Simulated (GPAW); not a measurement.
**Quasiparticle gap of KF (Pm-3m) in GPAW**

Aim: the G0W0 gap of KF (Pm-3m) on LDA, step by step.

Method: LDA and many-body steps on it, plane waves, in GPAW 26.7.0.

Report form: the programs' logs are mostly left out.

## (1) The starting structure

It takes space group Pm-3m (No. 221, cubic). The conventional cell has a = 3.259 Å, b = 3.259 Å, c = 3.259 Å, α = 90.00°, β = 90.00°, γ = 90.00°. Nearest to K lie 8 F at 2.82 Å. F has 8 K at 2.82 Å nearest. Farther neighbours and most contacts between anions are not listed.

The cell and positions are those that the Materials Project relaxed with its own functionals (PBE, PBE+U or r2SCAN), kept fixed. This is not the form that KF usually takes at ambient conditions.

## (2) Ground state

This step: GPAW 26.7.0; DFT, LDA, plane waves, PAW.

The ground-state density comes first.

Contents of run.py:

```python
import json
import numpy as np
from gpaw.mpi import world
from ase import Atoms
from gpaw import GPAW, PW, FermiDirac

atoms = Atoms(['K', 'F'],
    cell=[[3.2589550000, 0.0000000000, 0.0000000000],
      [0.0000000000, 3.2589550000, 0.0000000000],
      [0.0000000000, 0.0000000000, 3.2589550000]],
    scaled_positions=[[0.0000000000, 0.0000000000, 0.0000000000],
      [0.5000000000, 0.5000000000, 0.5000000000]],
    pbc=(True, True, True))
calc = GPAW(mode=PW(600),
    xc='LDA',
    kpts={'size': (8, 8, 8), 'gamma': True},
    occupations=FermiDirac(0.001),
    nbands=-7,
    convergence={'density': 1e-6, 'bands': -3},
    maxiter=100,
    txt='gs.txt')
atoms.calc = calc
res = {'energy': atoms.get_potential_energy()}
kpts = calc.get_ibz_k_points()
res['kpts'] = kpts
res['eigenvalues'] = [calc.get_eigenvalues(kpt=k) for k in range(len(kpts))]
res['n_electrons'] = calc.get_number_of_electrons()
calc.write('gs.gpw')

if world.rank == 0:
    with open('result.json', 'w') as f:
        json.dump(res, f, default=lambda x: x.tolist())
```

The run is started by

```bash
$ mpirun -n 4 gpaw python run.py
```

It took 4 s on 4 MPI ranks of Arm Neoverse V2, shared host; peak memory 0.55 GiB.

This step gave:

| Item | Value |
| --- | --- |
| total energy | -9.009 eV |
| gap | 5.916 eV |
| k of the valence top | 0.5, 0.5, 0 |
| k of the conduction bottom | 0, 0, 0 |
| least direct gap | 5.968 eV |

The gap is indirect, with the least direct gap 0.05 eV higher.

## (3) Bands along the symmetry lines

Levels along a band path, at the cheap level, show where the edges lie and whether the meshes to come will hold them.

Contents of run.py:

```python
import json
import numpy as np
from gpaw.mpi import world
from gpaw import GPAW

path = [[0.000000, 0.000000, 0.000000],
    [0.000000, 0.062500, 0.000000],
    [0.000000, 0.125000, 0.000000],
    [0.000000, 0.187500, 0.000000],
    [0.000000, 0.250000, 0.000000],
    [0.000000, 0.312500, 0.000000],
    [0.000000, 0.375000, 0.000000],
    [0.000000, 0.437500, 0.000000],
    [0.000000, 0.500000, 0.000000],
    [0.062500, 0.500000, 0.000000],
    [0.125000, 0.500000, 0.000000],
    [0.187500, 0.500000, 0.000000],
    [0.250000, 0.500000, 0.000000],
    [0.312500, 0.500000, 0.000000],
    [0.375000, 0.500000, 0.000000],
    [0.437500, 0.500000, 0.000000],
    [0.500000, 0.500000, 0.000000],
    [0.437500, 0.437500, 0.000000],
    [0.375000, 0.375000, 0.000000],
    [0.312500, 0.312500, 0.000000],
    [0.250000, 0.250000, 0.000000],
    [0.187500, 0.187500, 0.000000],
    [0.125000, 0.125000, 0.000000],
    [0.062500, 0.062500, 0.000000],
    [0.000000, 0.000000, 0.000000],
    [0.062500, 0.062500, 0.062500],
    [0.125000, 0.125000, 0.125000],
    [0.187500, 0.187500, 0.187500],
    [0.250000, 0.250000, 0.250000],
    [0.312500, 0.312500, 0.312500],
    [0.375000, 0.375000, 0.375000],
    [0.437500, 0.437500, 0.437500],
    [0.500000, 0.500000, 0.500000],
    [0.437500, 0.500000, 0.437500],
    [0.375000, 0.500000, 0.375000],
    [0.312500, 0.500000, 0.312500],
    [0.250000, 0.500000, 0.250000],
    [0.187500, 0.500000, 0.187500],
    [0.125000, 0.500000, 0.125000],
    [0.062500, 0.500000, 0.062500],
    [0.000000, 0.500000, 0.000000],
    [0.500000, 0.500000, 0.500000],
    [0.500000, 0.500000, 0.437500],
    [0.500000, 0.500000, 0.375000],
    [0.500000, 0.500000, 0.312500],
    [0.500000, 0.500000, 0.250000],
    [0.500000, 0.500000, 0.187500],
    [0.500000, 0.500000, 0.125000],
    [0.500000, 0.500000, 0.062500],
    [0.500000, 0.500000, 0.000000]]
calc = GPAW('gs.gpw').fixed_density(kpts=path,
    symmetry='off',
    nbands=18,
    convergence={'bands': 14},
    txt='bands.txt')
res = {}
kpts = calc.get_ibz_k_points()
res['kpts'] = kpts
res['eigenvalues'] = [calc.get_eigenvalues(kpt=k) for k in range(len(kpts))]
res['n_electrons'] = calc.get_number_of_electrons()

if world.rank == 0:
    with open('result.json', 'w') as f:
        json.dump(res, f, default=lambda x: x.tolist())
```

The run is started by

```bash
$ mpirun -n 4 gpaw python run.py
```

It took 4.2 s on 4 MPI ranks; peak memory 0.64 GiB.

Numbers from this step:

```yaml
gap: 5.916 eV
k_of_the_valence_top: 0.5, 0.5, 0
k_of_the_conduction_bottom: 0, 0, 0
least_direct_gap: 5.968 eV
```

The gap is 5.916 eV, as in the run before at this level.

Electronic bands along the path, in eV, zero at the top of the highest filled band; v1 is the highest filled band, c1 the lowest empty one:

```tsv
point	v4	v3	v2	v1	c1	c2	c3	c4
Γ	-9.77	-0.05	-0.05	-0.05	5.92	8.09	8.09	13.61
halfway	-9.71	-0.73	-0.11	-0.11	7.37	8.54	9.31	12.83
X	-9.65	-1.28	-0.17	-0.17	9.10	9.12	10.51	12.23
halfway	-9.61	-0.94	-0.42	-0.09	8.93	9.20	10.81	11.96
M	-9.57	-0.63	-0.63	0.00	8.26	8.73	11.69	11.69
halfway	-9.66	-0.72	-0.38	-0.10	8.14	9.16	10.20	11.88
Γ	-9.77	-0.05	-0.05	-0.05	5.92	8.09	8.09	13.61
halfway	-10.08	-0.53	-0.51	-0.51	9.12	10.40	10.40	11.61
R	-10.37	-1.08	-1.08	-1.08	10.26	10.26	10.26	14.72
halfway	-10.02	-0.88	-0.63	-0.35	9.51	10.73	10.76	10.81
X	-9.65	-1.28	-0.17	-0.17	9.10	9.12	10.51	12.23
jump to R	-10.37	-1.08	-1.08	-1.08	10.26	10.26	10.26	14.72
halfway	-9.98	-0.85	-0.85	-0.58	9.27	10.68	10.80	10.80
M	-9.57	-0.63	-0.63	0.00	8.26	8.73	11.69	11.69
```

## (4) Empty states on the mesh, 4×4×4 mesh, 320 bands

The sums over transitions need many empty states on a uniform mesh; this step solves for them.

Contents of run.py:

```python
import json
import numpy as np
from gpaw.mpi import world
from gpaw import GPAW

calc = GPAW('gs.gpw').fixed_density(kpts={'size': (4, 4, 4), 'gamma': True},
    parallel={'domain': 1, 'band': 1},
    txt='nscf.txt')
calc.diagonalize_full_hamiltonian(nbands=320)
calc.write('full.gpw', mode='all')
res = {}
kpts = calc.get_ibz_k_points()
res['kpts'] = kpts
res['eigenvalues'] = [calc.get_eigenvalues(kpt=k) for k in range(len(kpts))]
res['n_electrons'] = calc.get_number_of_electrons()

if world.rank == 0:
    with open('result.json', 'w') as f:
        json.dump(res, f, default=lambda x: x.tolist())
```

The run is started by

```bash
$ mpirun -n 4 gpaw python run.py
```

Elapsed: 7.5 s, on 4 MPI ranks; peak memory 1 GiB.

This step gave:

```
gap                                                           : 5.916 eV
k of the valence top                                          : 0.5, 0.5, 0
k of the conduction bottom                                    : 0, 0, 0
least direct gap                                              : 5.968 eV
k points computed                                             : 10
lowest point of the top converged band, above the valence top : 240.8900 eV
```

On this mesh the gap is 5.916 eV.

## (5) Screening and self-energy, 4×4×4 mesh, 144 bands, screening to 150 eV

Now the one-shot GW correction: screening in the RPA, then the self-energy of the levels asked for.

This step: G0W0 on LDA, plane waves, PAW.

Contents of run.py:

```python
import json
import numpy as np
from gpaw.mpi import world
from gpaw.response.g0w0 import G0W0

gw = G0W0('full.gpw',
    filename='gw',
    kpts=[0, 7],
    bands=(6, 10),
    ecut=150,
    nbands=144,
    integrate_gamma='WS',
    ppa=True)
gw.calculate()
res = {mode: {k: v for k, v in r.items() if k != 'sigma_eskwn'}
       for mode, r in gw.all_results.items()}

if world.rank == 0:
    with open('result.json', 'w') as f:
        json.dump(res, f, default=lambda x: x.tolist())
```

The run is started by

```bash
$ mpirun -n 4 gpaw python run.py
```

Wall time 22 s (4 MPI ranks); peak memory 1.1 GiB.

Numbers from this step:

| Item | Value |
| --- | --- |
| G0W0 gap on the points computed | 9.635 eV |
| least direct G0W0 gap on the computed points | 9.692 eV |
| Z at the valence top | 0.7973 |
| Z at the conduction bottom | 0.8876 |
| starting gap on the mesh | 5.916 eV |
| k of the valence top | 0.5, 0.5, 0 |
| k of the conduction bottom | 0, 0, 0 |

The gap on the mesh goes from 5.92 eV to 9.64 eV, a correction of +3.72 eV.

Limits: finite bands, cutoff and mesh; coarse k mesh. v1 is the top filled band, c1 the lowest empty one. Levels before and after the correction, in eV, zero at the valence-band top of each column:

```tsv
	conduction bottom	valence top
Kohn-Sham	5.92	0.00
G0W0	9.64	0.00
```

```tsv
	level	energy (eV)
Kohn-Sham	Γ v2-v1	-0.052
Kohn-Sham	Γ c1	5.916
Kohn-Sham	Γ c2	8.089
Kohn-Sham	(0.5 0.5 0) v2	-0.631
Kohn-Sham	(0.5 0.5 0) v1	0.000
Kohn-Sham	(0.5 0.5 0) c1	8.263
Kohn-Sham	(0.5 0.5 0) c2	8.731
G0W0	Γ v2-v1	-0.056
G0W0	Γ c1	9.635
G0W0	Γ c2	12.667
G0W0	(0.5 0.5 0) v2	-0.771
G0W0	(0.5 0.5 0) v1	0.000
G0W0	(0.5 0.5 0) c1	12.732
G0W0	(0.5 0.5 0) c2	13.201
```

## (6) Where the time went

Times are wall times on 4 MPI ranks of Arm Neoverse V2, shared host, good to a factor of about two.

```tsv
step	time	share	memory (GiB)
ground state	4 s	10 %	0.55
bands along the symmetry lines	4.2 s	11 %	0.64
empty states on the mesh	7.5 s	20 %	1.0
screening and self-energy	22 s	59 %	1.1
```

## (7) Summary of results

```json
{
  "LDA gap": "5.92 eV, indirect",
  "G0W0 gap on the mesh": "9.64 eV",
  "GW settings": "4×4×4 mesh, 144 bands, screening to 150 eV, Godby-Needs plasmon pole",
  "known limits": "not at the basis limit; coarse k mesh"
}
```

**Reading.** G0W0 moves the gap on the mesh from 5.92 eV to 9.64 eV (+3.72 eV), with Z of 0.80 and 0.89 at the edges. Only 2 of the mesh's irreducible points were corrected, so a valley elsewhere could overtake. The dearest step here is «screening and self-energy». Bands and cutoff are finite, so the gap is not at the basis limit. The miss can reach some tenths of an eV and take either sign; the mesh is an error of its own. These stock PAW sets were not made for GW. In the G0W0 run levels were corrected at 2 k points alone, so a gap called «on the mesh» is the least over those, and an edge elsewhere would be missed. The 4×4×4 mesh is coarse for this cell, which bears on the long-range parts of exchange and screening.

[Paths, hosts, dates, memory and timing lines, banners, echoed tables and standing remarks are left out of the program output.]

[Logs are printed without paths, hosts, clocks, repeated set-up lines and the standing remarks that a program may print on its own settings, such as how far it seeks lower states.]

[Runs of the session that timed out or met a known fault of the program may be left out.]

[Hosts, paths, dates, database ids (printed as entryN), source tags and the programs' standing remarks are cut or masked in the printed files.]
